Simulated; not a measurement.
# Bilayer VCl2O: surface electronic structure, part 4 of 4

How far below the vacuum do the levels of bilayer VCl2O lie, and where along the normal do they sit?

DFT, PBEsol+U, plane-wave PAW, default files, scalar-relativistic.

So far. Step 2 (The crystal that the slab is cut from): The run ends at a pressure of -3.89 GPa, with forces up to 0.37 eV/Å.

## Step 4: Layer-resolved bands, DOS and potential (continued)

Maxima picked by a test of local sharpness, so broad peaks and shoulders can be missing; peaks within 0.45 eV of a curve's cut are left out. Valence peaks, by row:

| photon energy (eV) | binding energy (eV) | height (% of the maximum within 13 eV) | main shell | its share (%) |
| --- | --- | --- | --- | --- |
| 21.2 | 2.55 | 86.09 | Cl 3p | 72.38 |
| 21.2 | 0.7002 | 100 | Cl 3p | 80.59 |
| 40.8 | 16.75 | 12.88 | O 2s | 78.28 |
| 40.8 | 13.65 | 20.98 | Cl 3s | 82.6 |
| 40.8 | 5.35 | 30.09 | O 2p | 73.33 |
| 40.8 | 2.75 | 100 | O 2p | 63.96 |
| 40.8 | 0.6502 | 83.91 | O 2p | 57.93 |
| 150 | 16.7 | 21.88 | O 2s | 85.19 |
| 150 | 13.65 | 36.34 | Cl 3s | 88.93 |
| 150 | 2.6 | 92.8 | Cl 3p | 49.02 |
| 150 | 0.7502 | 100 | Cl 3p | 59 |
| 1487 | 16.65 | 52.26 | O 2s | 81.6 |
| 1487 | 13.65 | 171.4 | Cl 3s | 96.6 |
| 1487 | 2.55 | 66.66 | Cl 3p | 80.24 |
| 1487 | 0.7502 | 78.63 | Cl 3p | 88.38 |
| 5950 | 16.55 | 33.45 | O 2s | 69.72 |
| 5950 | 13.65 | 171.8 | Cl 3s | 97.77 |
| 5950 | 0.8502 | 17.48 | Cl 3p | 84.61 |

The planar mean, electrostatic potential oscillates, so the rows of the table below give means over windows of 1.87 Å about each position, cut where the curve ends. Its maxima inside the range that stand out by 2 % of the span (Å: eV): 8.7: 0.551, 10.5: 0.498, 12.4: 6.30, 14.4: 0.498, 16.2: 0.551. Its minima: 8.0: -2.85, 9.5: -9.14, 11.2: -2.92, 13.7: -2.92, 15.3: -9.14, 16.9: -2.85.

From the valence-band maximum. Planar mean, electrostatic potential against z; means over each step:

| z (Å) | planar mean, electrostatic potential (eV) |
| --- | --- |
| 0.94 | 7.39 |
| 2.81 | 7.39 |
| 4.68 | 7.39 |
| 6.54 | 6.14 |
| 8.42 | -2.12 |
| 10.29 | -3.89 |
| 12.16 | 3.19 |
| 14.03 | -1.63 |
| 15.90 | -4.12 |
| 17.77 | 3.38 |
| 19.64 | 7.37 |
| 21.50 | 7.39 |
| 23.38 | 7.39 |

The intensity has structure finer than the step of the table below, so its rows give means over 1 eV, whole bins alone (the curve runs from -19.3 to 1.42 eV). Peaks (eV: height): Cl K-beta -1.0: 99.9; Cl K-beta, E along x -2.8: 114; Cl K-beta, E along y -0.7: 180; Cl K-beta, E along z -2.1: 106; Cl L2,3 -13.6: 99.6.

Shapes are the site's partial DOS without matrix elements, which overweights lines from ligand s bands. The intensity by emission energy less the core level's binding energy, zero at the valence-band maximum; means over each step; 7 of 10 lines; values in % of the unpolarised maximum:

| emission energy less the core level's binding energy (eV) | Cl K-beta | Cl K-beta, E along x | Cl K-beta, E along y | Cl K-beta, E along z | Cl L2,3 | V L-alpha | O K |
| --- | --- | --- | --- | --- | --- | --- | --- |
| -18 | 0.281 | 0.280 | 0.259 | 0.305 | 2.19 | 3.18 | 0.151 |
| -17 | 0.364 | 0.344 | 0.365 | 0.383 | 3.73 | 5.47 | 0.210 |
| -16 | 0.405 | 0.370 | 0.414 | 0.430 | 7.32 | 3.38 | 0.238 |
| -15 | 0.468 | 0.430 | 0.394 | 0.580 | 21.5 | 2.72 | 0.321 |
| -14 | 0.654 | 0.566 | 0.458 | 0.939 | 76.5 | 5.50 | 0.637 |
| -13 | 0.677 | 0.629 | 0.495 | 0.906 | 58.8 | 4.44 | 0.562 |
| -12 | 0.655 | 0.679 | 0.530 | 0.755 | 14.8 | 1.66 | 0.427 |
| -11 | 0.760 | 0.825 | 0.628 | 0.828 | 5.71 | 1.06 | 0.489 |
| -10 | 0.959 | 1.06 | 0.785 | 1.03 | 3.00 | 1.01 | 0.645 |
| -9 | 1.28 | 1.45 | 1.03 | 1.37 | 1.85 | 1.22 | 0.938 |
| -8 | 1.83 | 2.11 | 1.41 | 1.96 | 1.26 | 1.78 | 1.56 |
| -7 | 2.88 | 3.40 | 2.12 | 3.11 | 0.924 | 3.53 | 3.56 |
| -6 | 5.46 | 6.62 | 3.76 | 5.99 | 0.754 | 13.9 | 18.6 |
| -5 | 15.0 | 18.4 | 9.51 | 17.1 | 0.763 | 28.0 | 32.8 |
| -4 | 49.1 | 66.4 | 27.1 | 53.8 | 1.81 | 77.0 | 75.0 |
| -3 | 76.1 | 108 | 37.8 | 82.6 | 2.52 | 92.3 | 97.4 |
| -2 | 84.9 | 81.6 | 69.9 | 103 | 1.87 | 73.7 | 65.2 |
| -1 | 97.0 | 58.1 | 155 | 78.2 | 0.843 | 83.7 | 61.7 |
| 0 | 51.2 | 25.2 | 96.3 | 32.0 | 0.339 | 34.3 | 36.7 |

Window up to 6.5 eV. Shell moments, by row:

| element | shell | occupied states an atom | centre of occupied part (eV) | rms width of occupied part (eV) | centre up to the window's top (eV) | rms width up to the window's top (eV) |
| --- | --- | --- | --- | --- | --- | --- |
| Cl | 3s | 1.904 | -13.34 | 1.847 | -12.92 | 3.239 |
| Cl | 3p | 5.342 | -2.047 | 1.392 | -1.514 | 2.151 |
| V | 4s | 0.4602 | -10.66 | 6.086 | -7.561 | 8.284 |
| V | 4p* | 0.2222 | -4.672 | 4.912 | -0.4348 | 5.632 |
| V | 3d | 3.321 | -3.439 | 3.5 | 1.084 | 3.933 |
| O | 2s | 1.761 | -16.39 | 2.115 | -15.66 | 4.322 |
| O | 2p | 4.733 | -2.816 | 1.64 | -1.659 | 2.938 |

The spectra weight each projected shell by its atomic cross section (Dirac–Hartree–Slater) and angular factor, for linear light with the analyser at 10° from the polarisation. Broadening, on top of any smearing of the DOS itself: a Gaussian of 0.6 eV and a Lorentzian of 0.1 eV plus 0.08 times the binding energy (full widths), Fermi edge at 300 K. Each atom is damped by exp[−depth/(λ cos θ)], θ = 60° from the normal, λ from the universal curve. Curves are cut 10 eV under the photon energy, above any shell that the free atom's threshold puts out of reach, or at the lower edge of the window: 11.2 eV at 21.2 eV, 19.3 eV at 40.8 eV, 19.3 eV at 150 eV, 19.3 eV at 1486.7 eV and 19.3 eV at 5950 eV. A star in tables and legends marks shells that hold the states left over by the projection (0.5 % of the filled ones), a stand-in for orbitals that the files don't project on. Dipole terms alone, which is rough above 3 keV; no background, satellites or final-state effects.

Share of each shell in the spectrum's area (%), by photon energy:

| shell | 21.2 eV | 40.8 eV | 150 eV | 1486.7 eV | 5950 eV |
| --- | --- | --- | --- | --- | --- |
| Cl 3s | 0.0 | 8.1 | 13.8 | 47.9 | 73.6 |
| Cl 3p | 73.6 | 4.1 | 38.0 | 30.2 | 9.8 |
| V 4s | 0.0 | 0.2 | 0.3 | 1.2 | 2.3 |
| V 3d | 5.8 | 28.6 | 21.5 | 2.8 | 0.3 |
| O 2s | 0.0 | 6.3 | 10.6 | 16.3 | 13.7 |
| O 2p | 20.5 | 52.7 | 15.8 | 1.5 | 0.2 |

Regions along c: top from 14.5 to 20.9 Å, middle from 10.4 to 14.5 Å.

States with weight above 0.08 nearest the zero at X of the zone, within the window kept, -5.9 to 4.5 eV (levels that the program groups as degenerate share a row):

| E (eV) | weight, total | weight, top | weight, middle | spin |
| --- | --- | --- | --- | --- |
| -1.26 | 2.00 | 0.64 | 0.71 | up |
| -1.06 | 2.00 | 0.57 | 0.85 | down |
| -1.01 | 2.00 | 0.85 | 0.30 | down |
| -0.90 | 2.00 | 0.91 | 0.17 | up |
| -0.84 | 2.00 | 0.89 | 0.22 | up |
| -0.76 | 2.00 | 0.77 | 0.46 | down |
| -0.60 | 2.00 | 0.79 | 0.41 | up |
| -0.34 | 2.00 | 0.56 | 0.89 | down |
| -0.30 | 2.00 | 0.54 | 0.92 | up |
| 0.90 | 2.00 | 0.94 | 0.11 | up |

States with weight above 0.08 nearest the zero at Y of the zone, within the window kept, -5.9 to 4.5 eV (levels that the program groups as degenerate share a row):

| E (eV) | weight, total | weight, top | weight, middle | spin |
| --- | --- | --- | --- | --- |
| -2.31 | 2.00 | 0.54 | 0.91 | up |
| -2.31 | 2.00 | 0.61 | 0.78 | down |
| -2.28 | 2.00 | 0.60 | 0.80 | down |
| -1.27 | 2.00 | 0.67 | 0.67 | down |
| -1.26 | 2.00 | 0.66 | 0.68 | up |
| -1.14 | 2.00 | 0.55 | 0.90 | up |
| -1.14 | 2.00 | 0.55 | 0.89 | down |
| -1.09 | 2.00 | 0.85 | 0.29 | up |
| -0.55 | 2.00 | 0.58 | 0.83 | down |
| -0.50 | 2.00 | 0.55 | 0.91 | up |

States with weight above 0.08 nearest the zero at S of the zone, within the window kept, -5.9 to 4.5 eV (levels that the program groups as degenerate share a row):

| E (eV) | weight, total | weight, top | weight, middle | spin |
| --- | --- | --- | --- | --- |
| -2.83 | 2.00 | 0.59 | 0.82 | down |
| -2.46 | 2.00 | 0.56 | 0.88 | up |
| -2.40 | 2.00 | 0.57 | 0.86 | down |
| -2.13 | 2.00 | 0.73 | 0.53 | up |
| -1.98 | 2.00 | 0.70 | 0.59 | down |
| -1.68 | 2.00 | 0.53 | 0.94 | down |
| -1.65 | 2.00 | 0.53 | 0.94 | up |
| -0.84 | 2.00 | 0.95 | 0.11 | up |
| -0.62 | 2.00 | 0.65 | 0.70 | down |
| -0.58 | 2.00 | 0.65 | 0.71 | up |

The largest force component on a free atom is 0.055 eV/Å, a little over the usual target of 0.03 eV/Å.

## Step 5: Another try

In this try the input is made faulty on purpose, to show what that does.

This step: DFT, PBEsol+U, plane-wave PAW, default files, scalar-relativistic; changed: scf.max_iter = 5.

File input.yaml:

```yaml
crystal:
  lattice:
    - [3.4410011646, 0.0, 0.0]
    - [0.0, 3.5686591787, 0.0]
    - [0.0, 0.0, 24.8739443237]
  atoms:
    - { symbol: Cl, position: [0.5, 0.5, 0.6813933783] }
    - { symbol: V, position: [0.0, 0.5, 0.6151546292], spin: 2.0 }
    - { symbol: O, position: [0.0, 0.0, 0.6149441476] }
    - { symbol: Cl, position: [0.5, 0.5, 0.5492340848] }
    - { symbol: Cl, position: [0.0, 0.0, 0.4507659152] }
    - { symbol: V, position: [0.5, 0.0, 0.3848453708], spin: 2.0 }
    - { symbol: O, position: [0.5, 0.5, 0.3850558524] }
    - { symbol: Cl, position: [0.0, 0.0, 0.3186066217] }
magnetization:
  spin_polarized: true
kpoints:
  mp_grid: { grid: [8, 8, 1] }
scf:
  occupations: { method: fermi_dirac, width: 0.02 }
  n_extra_bands: 10
  max_iter: 5
hamiltonian:
  xc: pbesol
  pseudopotentials: { kind: paw }
  hubbard: [{ species: V, l: d, u_eff: 3.25 }]
output:
  forces: true
  write_potential: true
  volumetric_format: []
  dos:
    projected: true
    de: 0.05
    e_range: [-30, 12]
    method: { smearing: { sigma: 0.12, scheme: gaussian } }
```

Started as:

```bash
> dft run input.yaml --threads 4 --pin off --max-ram 12288MiB --backend cpu --events-out ev --progress --plain --runs-dir out
```

Numbers of over 12 decimals in the logs are rounded to 6 here.

What it wrote:

```text
Cl: projections on atomic orbitals take those of the free atom [Ne] 3s2 3p5, of charge +0.00 (hamiltonian.pseudopotentials.projection_atoms); the dataset's partial waves leave at most 2.1e-7 of an orbital's norm unspanned inside its sphere
V: projections on atomic orbitals take those of the free atom [Ne] 3s2 3p6 3d3 4s2, of charge +0.00 (hamiltonian.pseudopotentials.projection_atoms); the dataset's partial waves leave at most 5.8e-7 of an orbital's norm unspanned inside its sphere
O: projections on atomic orbitals take those of the free atom [He] 2s2 2p4, of charge +0.00 (hamiltonian.pseudopotentials.projection_atoms); the dataset's partial waves leave at most 1.9e-8 of an orbital's norm unspanned inside its sphere
scf.n_extra_bands = 10 over 33 filled bands (N_el = 66.0): the run solves 43 bands
Engine: dft, x86_64-unknown-linux-gnu
Pseudopotentials: kind: paw
Pseudopotential: Cl, paw, valence charge 7, recommended cutoff 420 eV (normal), Cl.paw
Pseudopotential: V, paw, valence charge 13, recommended cutoff 420 eV (normal), V.paw
Pseudopotential: O, paw, valence charge 6, recommended cutoff 420 eV (normal), O.paw
Functional definition: PBEsol
  exchange = pbesol_x
  correlation = pbesol_c
Crystal: 8 atoms, lattice volume = 305.446 Å³
Basis set: ecut = 420 eV, 5931 PW (Γ), exchange–correlation on 48×48×360 points (8 copies of the dense FFT grid, shifted against one another)
Bands: 43, of which v1, the nominal top of the filled ones, is band 33 counted from 1 (32 counted from 0)
Symmetry: 8 space group operations
Space group: Pmmn (ITA 59), of the structure as read, at distance tolerance 6.7e-5 Å
Magnetic group: BNS 59.405 (UNI 503), of the structure as read, at distance tolerance 6.7e-5 Å
k-points: 25 of 64
Non-local potential: Cl, projectors of the file, l = 0: 2, l = 1: 2, l = 2: 2
Non-local potential: V, projectors of the file, l = 0: 3, l = 1: 2, l = 2: 3, l = 3: 1
Non-local potential: O, projectors of the file, l = 0: 2, l = 1: 2, l = 2: 1
PAW form: soft (Blöchl's): semilocal exchange-correlation on the pseudo side does not see the compensation charge
PAW frozen core: Cl, regenerated for the run's functional, and the local potential with it (the file was generated under x = pbe(κ = 0.804, μ = 0.219515), c = pbe(β = 0.066725))
PAW frozen core: V, regenerated for the run's functional, and the local potential with it (the file was generated under x = pbe(κ = 0.804, μ = 0.219515), c = pbe(β = 0.066725))
PAW frozen core: O, regenerated for the run's functional, and the local potential with it (the file was generated under x = pbe(κ = 0.804, μ = 0.219515), c = pbe(β = 0.066725))
PAW one-centre angular grid: Cl, 110 points (default); XC on 64 Gauss nodes
PAW one-centre angular grid: V, 590 points (default); XC on 64 Gauss nodes
PAW one-centre angular grid: O, 110 points (default); XC on 64 Gauss nodes
Initial density: superposition of atomic densities (neutral atoms: chi_scale 0, normalization atom)
Starting moments: Σ|m| = 4 μB on 2 of 8 sites
Initial wavefunctions: pseudopotential atomic-orbital guess
Functional: x = pbesol(κ = 0.804, μ = 0.123457), c = pbesol(β = 0.046)
SCF iter   1: F=—  HF=-11141.712849 eV  |F-HF|=—  |Δ(HF+E_count)|=         —  Δρ=5.94e-2 (↑5.94e-2 ↓4.07e-2)  dr2=2.71e1  dr2_m=1.57e0  M=2.000 μB ∫|m|=2.921 μB  β_m=0.30  ethr=3.10e-3  ⟨swp⟩=9.5  Hψ=9825  notcnv=0
preconditioner: auto → none  [metal: Δε(μ)=0.008 eV  Ē_g=9.722 eV  σ=0.020 eV  W_gap=0.10  n_scr=52 (ndim 8)  ℏωp=14.4 eV  f_vac=0.524  D(μ)=5.94/eV (n_scr^D=30)  sad-step TF]
SCF iter   2: F=—  HF=-11136.655609 eV  |F-HF|=—  |Δ(HF+E_count)|=    5.06e0  Δρ=1.81e-2 (↑1.73e-2 ↓1.81e-2)  dr2=2.37e0  dr2_m=4.61e-1  M=2.000 μB ∫|m|=3.832 μB  β_m=0.30  ethr=3.10e-3  ⟨swp⟩=3.0  Hψ=5478  notcnv=0  defer=112
SCF iter   3: F=—  HF=-11136.722253 eV  |F-HF|=—  |Δ(HF+E_count)|=   6.66e-2  Δρ=1.91e-2 (↑1.91e-2 ↓1.08e-2)  dr2=7.04e-1  dr2_m=3.87e-1  M=2.000 μB ∫|m|=3.703 μB  β_m=0.30  ethr=3.10e-3  ⟨swp⟩=10.7  Hψ=17969  notcnv=0
SCF iter   4: F=—  HF=-11137.017937 eV  |F-HF|=—  |Δ(HF+E_count)|=   2.96e-1  Δρ=1.34e-2 (↑1.34e-2 ↓8.64e-3)  dr2=1.89e-1  dr2_m=2.19e-1  M=2.000 μB ∫|m|=3.759 μB  β_m=1.00  ethr=1.07e-3  ⟨swp⟩=8.7  Hψ=15156  notcnv=0
SCF iter   5: F=—  HF=-11137.308149 eV  |F-HF|=—  |Δ(HF+E_count)|=   2.90e-1  Δρ=4.20e-3 (↑4.20e-3 ↓1.92e-3)  dr2=8.97e-2  dr2_m=8.34e-3  M=2.000 μB ∫|m|=3.621 μB  β_m=0.30  ethr=2.86e-4  ⟨swp⟩=8.6  Hψ=15640  notcnv=0
Occupation matrices written to <dir>
Error: did not converge after 5 iterations: onsite_residual = 3.50e-1 (threshold 1.00e-7), under the density mixer `msr1`, which `scf.mixing.algorithm: auto` chose by the deck's other keys (type `scf.mixing.algorithm: msr1` to keep it); raise `scf.max_iter`, which need not help a stalled SCF, or adjust the mixing (`scf.mixing`) or, under a smearing, its width (`scf.occupations.width`, in either direction: another width is another result); this SCF holds its density and magnetisation to the symmetry operations that it keeps, and cannot end on a state that breaks one of them: if the state sought breaks one, re-run with `crystal.symmetry.detect: [rest of the remark cut]
```

Wall time 7.1 s (4 threads of AMD EPYC 9R14 (Zen 4), shared host); peak memory 1.1 GiB.

Residual by cycle:

cycle, log10 residual and a bar from the least value:
```
        1        1.4 ##############################
        2        0.4 #################
        3       -0.2 ###########
        4       -0.7 ####
        5       -1.0
```

No converged result was reached; the numbers in the log don't describe the system.

After 5 cycles the residual stands at 0.090. The cap of 5 cycles in the input ended the loop.

The program's message: “Error: did not converge after 5 iterations: onsite_residual = 3.50e-1 (threshold 1.00e-7), under the density mixer `msr1`, which `scf.mixing.algorithm: auto` chose by the deck's other keys (type `scf. …”

The fault put into the input: too few SCF iterations (scf.max_iter = 5).

## Step 6: What came out

```json
{
 "ionisation potential": "7.39 eV",
 "electron affinity (Kohn–Sham)": "6.51 eV"
}
```

What this shows: The valence top of bilayer VCl2O lies 7.39 eV below the vacuum and the lowest empty level 6.51 eV. At 21.2 eV the valence spectrum has its highest listed peaks within 10.8 eV at 0.7 eV (Cl 3p) and 2.6 eV (Cl 3p). At 1486.7 eV the valence spectrum has its highest listed peaks within 13 eV at 0.8 eV (Cl 3p) and 2.6 eV (Cl 3p), and the deeper Cl 3s line at 13.7 eV is higher still. The shell named is the one with most of the intensity, cross sections included, not always the one with most states there. In the main run, from 1486.7 eV towards hard X-rays the Cl 3s share grows by 26 points, as its cross section falls more slowly with photon energy than those of the shells it gains on. The state is magnetic, reached from one typed start. The structure comes from a computed Materials Project entry, not from a measurement. Where the k-mesh misses a band edge that the path finds, ionisation potential and affinity are moved to the path's edges (step: bands). The affinity uses the Kohn–Sham gap, which is too small, so the true affinity is lower and the true ionisation potential usually higher.

[Logs are printed without paths, hosts, clocks, repeated set-up lines and the standing remarks that a program may print on its own settings, such as how far it seeks lower states.]

[Hosts, paths, dates, database ids (printed as entryN), source tags and the programs' standing remarks are cut or masked in the printed files.]

[Maps of the electrostatic potential energy from the program leave out the sawtooth potential of an applied field or a dipole correction, so their vacuum need not be flat; work functions include it.]
